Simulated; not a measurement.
# Pt (Fm-3m) as a conductor: channels at the Fermi level, part 2 of 3

Wanted: the ballistic conductance of Pt (Fm-3m) along low-index directions, as a figure of merit for narrow wires.

unnamed code; plane-wave DFT, r2SCAN, PAW files; ballistic transport by layer matching (Landauer), zero bias.

So far, lead conductance per cell (G₀): step 3 (current along the normal of (100)) 2.07.

## (4) Current along the normal of (110)

The cell is set up so that its first two vectors span the (110) plane. A perfect crystal passes every channel, so the count of right-moving states at the Fermi level is the result.

This run holds the same structure in another cell (b 2.773 → 3.922 Å, c 3.922 → 2.773 Å).

Contents of input.yaml:

```yaml
crystal:
  lattice:
    - [2.7731313745, 0.0, 0.0]
    - [0.0, 3.9218, 0.0]
    - [0.0, 0.0, 2.7731313745]
  atoms:
    - { symbol: Pt, position: [0.0, 0.0, 0.0] }
    - { symbol: Pt, position: [0.5, 0.5, 0.5] }
hamiltonian:
  xc: r2scan
scf:
  occupations: { method: methfessel_paxton, width: 0.1 }
kpoints:
  mp_grid: { grid: [14, 10, 14] }
output:
  transmission:
    leads: [[0, 0]]
    kmesh: [30, 22]
    e_range: [-0.27, 0.27]
    de: 0.036
```

Command:

```console
dft run input.yaml --threads 2 --pin off --max-ram 4096MiB --backend cpu --events-out ev --progress --plain --runs-dir out
```

Numbers of over 12 decimals in the logs are rounded to 6 here.

What it wrote:

```text
[...]
Crystal: 2 atoms, lattice volume = 30.160 Å³
Basis set: ecut = 500 eV, 775 PW (Γ), exchange–correlation on 96×120×96 points (64 copies of the dense FFT grid, shifted against one another)
Bands: 22, of which v1, the nominal top of the filled ones, is band 18 counted from 1 (17 counted from 0)
Symmetry: 32 space group operations
[...]
k-points: 216 of 1960
[...]
SCF iter   1: F=—  HF=-25073.564868 eV  |F-HF|=—  |Δ(HF+E_count)|=         —  Δρ=1.35e-2  dr2=4.09e-2  dr2_τ=2.33e-2  ethr=1.77e-3  ⟨swp⟩=5.1  Hψ=19551  notcnv=0
[...]
SCF iter   7: F=-25073.575866 eV  HF=-25073.575866 eV  |F-HF|=4.79e-9  |Δ(HF+E_count)|=   5.28e-8  S|Δr|=    0.00e0  Δρ=8.64e-6  dr2=1.79e-8  dr2_τ=5.65e-10  ethr=2.78e-10  ⟨swp⟩=2.5  Hψ=10946  notcnv=0
SCF 1 converged in 7 iterations: F = -25073.575866 eV  dr2 = 1.79e-8
[...]
transmission: 80 of 768 steps passed
transmission: 156 of 768 steps passed
[...]
transmission: 768 of 768 steps passed
SCF converged after 7 iterations
[...]
Free energy (F): -25073.575866 eV
[...]
Internal energy: -25073.577073 eV  (E = F + TS)
E sigma→0 (E₀):  -25073.576168 eV
Entropy (-TS):   0.001206 eV (0.603 meV/atom)
Fermi energy:    23.117549 eV
[...]
--- Band table (eV; the first three rows and the last of 216) ---
  k-point 0: bands = [... 14 lower, 21.3742, 21.3762, 23.0722, 23.6582, 23.6582, 25.1012, 32.5148, 35.1502]
  k-point 1: bands = [... 14 lower, 21.3062, 21.3806, 22.8286, 22.9193, 23.5990, 26.0674, 32.1678, 34.9446]
  k-point 2: bands = [... 14 lower, 21.1228, 21.4258, 21.6820, 22.5168, 23.4246, 27.6226, 31.2176, 34.5098]
  k-point 215: bands = [... 14 lower, 21.0204, 21.0204, 23.6601, 23.6601, 30.6967, 30.6967, 31.8551, 31.8551]
--- Transmission ---
  basis      : 117 plane waves across, 4 finite elements along
  points     : 192, standing for a mesh of 30 x 22
[...]
crystal 0  : Pt2, at the sites [0, 0], period 2.7731 Å: whole cells are its period
[...]
filled         : 4.3 meV under the level at which it is neutral
    channels       : 2.877273e0 a spin
[...]
slowest decay  : 0.0296 /Å at (0.3333, 0.5000)
```

It took 11 min on 2 threads of Arm Neoverse N1, shared host; peak memory 0.44 GiB; 20 min of CPU time.

Numbers from this step:

```yaml
cell_area: 10.88 Å²
ballistic_conductance_of_the_lead: 2.07e15 S/m²
estimated_errors_of_the_lead_s_conductance: 0, 2.9, 0.6 % (band edges, k-mesh, distance from neutral)
lead_conductance_per_cell: 2.906 G₀
```

Per spin. The open channels, zone mean, lead by energy, zero at the Fermi level:

| energy (eV) | open channels, zone mean, lead |
| --- | --- |
| -0.270 | 3.27 |
| -0.234 | 3.29 |
| -0.198 | 3.29 |
| -0.162 | 3.3 |
| -0.126 | 3.25 |
| -0.090 | 3.16 |
| -0.054 | 3.08 |
| -0.018 | 3.03 |
| 0.018 | 2.88 |
| 0.054 | 2.59 |
| 0.090 | 2.47 |
| 0.126 | 2.28 |
| 0.162 | 2.19 |
| 0.198 | 2.06 |
| 0.234 | 1.93 |
| 0.270 | 1.86 |

Open channels over k1 and k2. At -0.0180 eV from the Fermi level (the log's summary may quote the solved energy on the other side of it).

Ten even steps from '_' (0.00) to '@' (6.00):
```
**%%******--......----******************----......--******%%
@@%%******------....**********************....------******%%
@@@@--******----****++++**************++++****----******--@@
----**++**************++++--******--++++**************++**--
----**++++**************--++******++--**************++++**--
--------++++**********----**++**++**----**********++++------
--------++++++******--********++********--******++++++------
--------++++++++--------------++--------------++++++++------
--------++++++++------------++++++------------++++++++------
****----++++++++++----------++++++----------++++++++++----**
********++++++++++----------++++++----------++++++++++******
****----++++++++++----------++++++----------++++++++++----**
--------++++++++------------++++++------------++++++++------
--------++++++++--------------++--------------++++++++------
--------++++++******--********++********--******++++++------
--------++++**********----**++**++**----**********++++------
----**++++**************--++******++--**************++++**--
----**++**************++++--******--++++**************++**--
@@@@--******----****++++**************++++****----******--@@
@@%%******------....**********************....------******%%
**%%******--......----******************----......--******%%
******----__------------**************------------__----****
```
Columns: k1 (b1) from -0.5 to 0.467; rows upwards: k2 (b2) from -0.5 to 0.455.

K parallel (0, 0); listed up to 1.5 Å⁻¹. Im kz of the slowest decaying states against energy, zero at the Fermi level:

| energy (eV) | decay 1 (Å⁻¹) | decay 2 (Å⁻¹) | decay 3 (Å⁻¹) | decay 4 (Å⁻¹) |
| --- | --- | --- | --- | --- |
| -0.270 | 0.502 | 0.604 | 0.752 | 1.14 |
| -0.234 | 0.502 | 0.609 | 0.754 | 1.14 |
| -0.198 | 0.503 | 0.614 | 0.755 | 1.14 |
| -0.162 | 0.503 | 0.619 | 0.756 | 1.14 |
| -0.126 | 0.503 | 0.623 | 0.758 | 1.15 |
| -0.090 | 0.504 | 0.628 | 0.759 | 1.15 |
| -0.054 | 0.504 | 0.632 | 0.761 | 1.15 |
| -0.018 | 0.0671 | 0.504 | 0.637 | 0.762 |
| 0.018 | 0.102 | 0.505 | 0.641 | 0.763 |
| 0.054 | 0.127 | 0.505 | 0.645 | 0.765 |
| 0.090 | 0.147 | 0.505 | 0.649 | 0.766 |
| 0.126 | 0.165 | 0.505 | 0.653 | 0.767 |
| 0.162 | 0.181 | 0.506 | 0.657 | 0.768 |
| 0.198 | 0.195 | 0.506 | 0.661 | 0.770 |
| 0.234 | 0.208 | 0.506 | 0.664 | 0.771 |
| 0.270 | 0.221 | 0.506 | 0.668 | 0.772 |

The ballistic conductance of the lead is 2.1e15 S/m², 0.74 % under the 2.1e15 S/m² of the last finished run, within the error estimates, leads' steps apart, of 3.3 and 2.9 %.

## (5) Current along the normal of (111)

The cell is set up so that its first two vectors span the (111) plane. A perfect crystal passes every channel, so the count of right-moving states at the Fermi level is the result.

System of this step: Pt. Symmetry: Fm-3m, No. 225, cubic system. Conventional cell: a = 3.922 Å, b = 3.922 Å, c = 3.922 Å, α = 90.00°, β = 90.00°, γ = 90.00°. Nearest to Pt lie 12 Pt at 2.77 Å. built on the (1 1 1) plane.

Contents of input.yaml:

```yaml
crystal:
  lattice:
    - [2.7731313745, 0.0, 0.0]
    - [-1.3865656872, 2.4016022183, 0.0]
    - [0.0, 0.0, 6.7927568571]
  atoms:
    - { symbol: Pt, position: [0.0, 0.0, 0.0] }
    - { symbol: Pt, position: [0.3333333333, 0.6666666667, 0.3333333333] }
    - { symbol: Pt, position: [0.6666666667, 0.3333333333, 0.6666666667] }
hamiltonian:
  xc: r2scan
scf:
  occupations: { method: methfessel_paxton, width: 0.1 }
kpoints:
  mp_grid: { grid: [16, 16, 6] }
output:
  transmission:
    leads: [[0, 0]]
    kmesh: [34, 34]
    e_range: [-0.27, 0.27]
    de: 0.036
```

What it wrote:

```text
[...]
Crystal: 3 atoms, lattice volume = 45.239 Å³
Basis set: ecut = 500 eV, 1165 PW (Γ), exchange–correlation on 96×96×200 points (64 copies of the dense FFT grid, shifted against one another)
Bands: 33, of which v1, the nominal top of the filled ones, is band 27 counted from 1 (26 counted from 0)
Symmetry: 36 space group operations
[...]
k-points: 162 of 1536
[...]
SCF iter   1: F=—  HF=-37610.331251 eV  |F-HF|=—  |Δ(HF+E_count)|=         —  Δρ=1.35e-2  dr2=6.06e-2  dr2_τ=3.53e-2  ethr=1.77e-3  ⟨swp⟩=5.6  Hψ=20102  notcnv=0
[...]
SCF iter   7: F=-37610.347584 eV  HF=-37610.347584 eV  |F-HF|=7.49e-9  |Δ(HF+E_count)|=   9.27e-8  S|Δr|=    0.00e0  Δρ=8.46e-6  dr2=2.52e-8  dr2_τ=9.18e-10  ethr=1.85e-10  ⟨swp⟩=5.0  Hψ=13031  notcnv=0
SCF 1 converged in 7 iterations: F = -37610.347584 eV  dr2 = 2.52e-8
[...]
transmission: 144 of 1368 steps passed
transmission: 276 of 1368 steps passed
[...]
transmission: 1368 of 1368 steps passed
SCF converged after 7 iterations
[...]
Free energy (F): -37610.347584 eV
[...]
Internal energy: -37610.346606 eV  (E = F + TS)
E sigma→0 (E₀):  -37610.347339 eV
Entropy (-TS):   -0.000978 eV (-0.326 meV/atom)
Fermi energy:    23.114109 eV
[...]
--- Band table (eV; the first three rows and the last of 162) ---
  k-point 0: bands = [... 23 lower, 19.8347, 21.3734, 21.3734, 22.2488, 22.2488, 22.2488, 22.2488, 34.0570, ... 2 higher]
  k-point 1: bands = [... 23 lower, 21.0104, 21.3447, 21.3447, 21.7829, 21.7829, 22.7030, 22.7030, 31.9166, ... 2 higher]
  k-point 2: bands = [... 23 lower, 21.2841, 21.2841, 21.4277, 21.4277, 22.2456, 23.0336, 23.0336, 30.1114, ... 2 higher]
  k-point 161: bands = [... 23 lower, 21.0405, 22.9435, 22.9435, 23.1776, 28.3165, 28.3165, 29.3464, 29.8911, ... 2 higher]
--- Transmission ---
  basis      : 73 plane waves across, 12 finite elements along
  points     : 114, standing for a mesh of 34 x 34
[...]
crystal 0  : Pt3, at the sites [0, 0], period 6.7928 Å: whole cells are its period
[...]
filled         : 6.3 meV under the level at which it is neutral
    channels       : 1.722318e0 a spin
[...]
slowest decay  : 0.0960 /Å at (0.3529, 0.2941)
```

The job ended after 6.3 min (2 threads; peak memory 0.54 GiB; 7 min of CPU time).

This step gave:

```yaml
free_energy: -37610.3476 eV
energy_at_zero_smearing: -37610.3473 eV
fermi_energy: 23.11 eV
cell_area: 6.660 Å²
estimated_errors_of_the_lead_s_conductance: 0, 3.4, 1 % (band edges, k-mesh, distance from neutral)
lead_conductance_per_cell: 1.775 G₀
```

Per spin. Open channels, zone mean, lead against energy, zero at the Fermi level:

| energy (eV) | open channels, zone mean, lead |
| --- | --- |
| -0.270 | 1.93 |
| -0.234 | 1.93 |
| -0.198 | 1.98 |
| -0.162 | 1.94 |
| -0.126 | 1.98 |
| -0.090 | 1.95 |
| -0.054 | 1.93 |
| -0.018 | 1.84 |
| 0.018 | 1.72 |
| 0.054 | 1.59 |
| 0.090 | 1.52 |
| 0.126 | 1.37 |
| 0.162 | 1.29 |
| 0.198 | 1.19 |
| 0.234 | 1.18 |
| 0.270 | 1.09 |

Open channels over k1 and k2. At -0.0180 eV from the Fermi level (the log's summary may quote the solved energy on the other side of it).

Values, 12 rows by 16 columns, each cell a mean:
```
1.88 2.53 2.01 2.00 2.19 2.11 2.00 2.14 2.28 1.96 1.46 1.51 2.02 1.89 1.39 1.66
1.98 2.10 2.17 2.35 2.20 1.78 2.17 2.21 2.07 2.10 1.90 1.52 1.60 0.63 1.55 1.62
1.68 2.19 2.35 2.00 1.86 1.18 1.05 1.95 2.01 2.26 2.21 1.96 1.76 1.37 1.52 2.15
1.87 2.50 1.82 1.26 1.83 1.94 1.15 1.72 2.00 1.52 1.38 2.39 1.99 1.88 1.29 1.56
2.00 2.12 2.14 1.16 1.13 1.37 1.83 1.71 1.96 1.10 1.04 1.34 2.33 2.11 1.88 1.71
1.67 2.53 2.10 2.00 2.00 1.76 1.83 2.00 1.98 1.71 1.90 2.00 2.00 2.24 2.19 2.04
1.69 2.10 2.10 2.24 1.91 1.71 1.39 1.66 2.00 1.96 1.46 1.60 1.71 1.95 2.45 2.02
1.94 1.31 1.92 2.11 2.09 1.08 1.00 1.75 1.94 1.31 1.82 1.51 1.06 1.17 2.40 2.00
1.65 1.60 1.67 1.96 2.03 2.21 1.65 1.97 1.99 1.36 1.37 1.95 1.81 1.53 2.56 2.19
1.86 1.92 0.75 1.30 1.92 1.98 2.23 2.24 2.00 1.65 1.04 1.32 2.00 2.00 2.46 2.01
1.94 1.18 1.46 1.25 1.72 1.32 1.92 1.97 2.40 2.47 2.20 2.38 2.37 2.35 2.40 1.94
1.48 1.71 1.76 2.04 1.65 1.71 1.83 1.81 1.79 1.88 2.00 2.04 1.74 2.00 1.86 2.11
```
Columns: k1 (b1) from -0.5 to 0.471; rows upwards: k2 (b2) from -0.5 to 0.471.

K parallel (0, 0); listed up to 1.5 Å⁻¹. Im kz of the slowest decaying states against energy, zero at the Fermi level:

| energy (eV) | decay 1 (Å⁻¹) | decay 2 (Å⁻¹) | decay 3 (Å⁻¹) | decay 4 (Å⁻¹) |
| --- | --- | --- | --- | --- |
| -0.270 | 0.703 | 0.763 | - | - |
| -0.234 | 0.0311 | 0.708 | 0.764 | - |
| -0.198 | 0.0466 | 0.713 | 0.766 | - |
| -0.162 | 0.0580 | 0.718 | 0.767 | - |
| -0.126 | 0.0674 | 0.723 | 0.769 | - |
| -0.090 | 0.0755 | 0.728 | 0.770 | - |
| -0.054 | 0.0826 | 0.732 | 0.772 | - |
| -0.018 | 0.0891 | 0.737 | 0.773 | - |
| 0.018 | 0.0951 | 0.741 | 0.775 | - |
| 0.054 | 0.0504 | 0.101 | 0.746 | 0.776 |
| 0.090 | 0.0966 | 0.106 | 0.750 | 0.777 |
| 0.126 | 0.111 | 0.127 | 0.754 | 0.779 |
| 0.162 | 0.115 | 0.151 | 0.758 | 0.780 |
| 0.198 | 0.119 | 0.171 | 0.762 | 0.781 |
| 0.234 | 0.123 | 0.189 | 0.766 | 0.782 |
| 0.270 | 0.127 | 0.205 | 0.770 | 0.784 |

The ballistic conductance of the lead is 2.1e15 S/m², 0.23 % under the 2.1e15 S/m² of the last finished run, within the error estimates, leads' steps apart, of 2.9 and 3.4 %.

(Part 2 of 3 ends here.)

[Logs are printed without paths, hosts, clocks, repeated set-up lines and the standing remarks that a program may print on its own settings, such as how far it seeks lower states.]

[Hosts, paths, dates, database ids (printed as entryN), source tags and the programs' standing remarks are cut or masked in the printed files.]
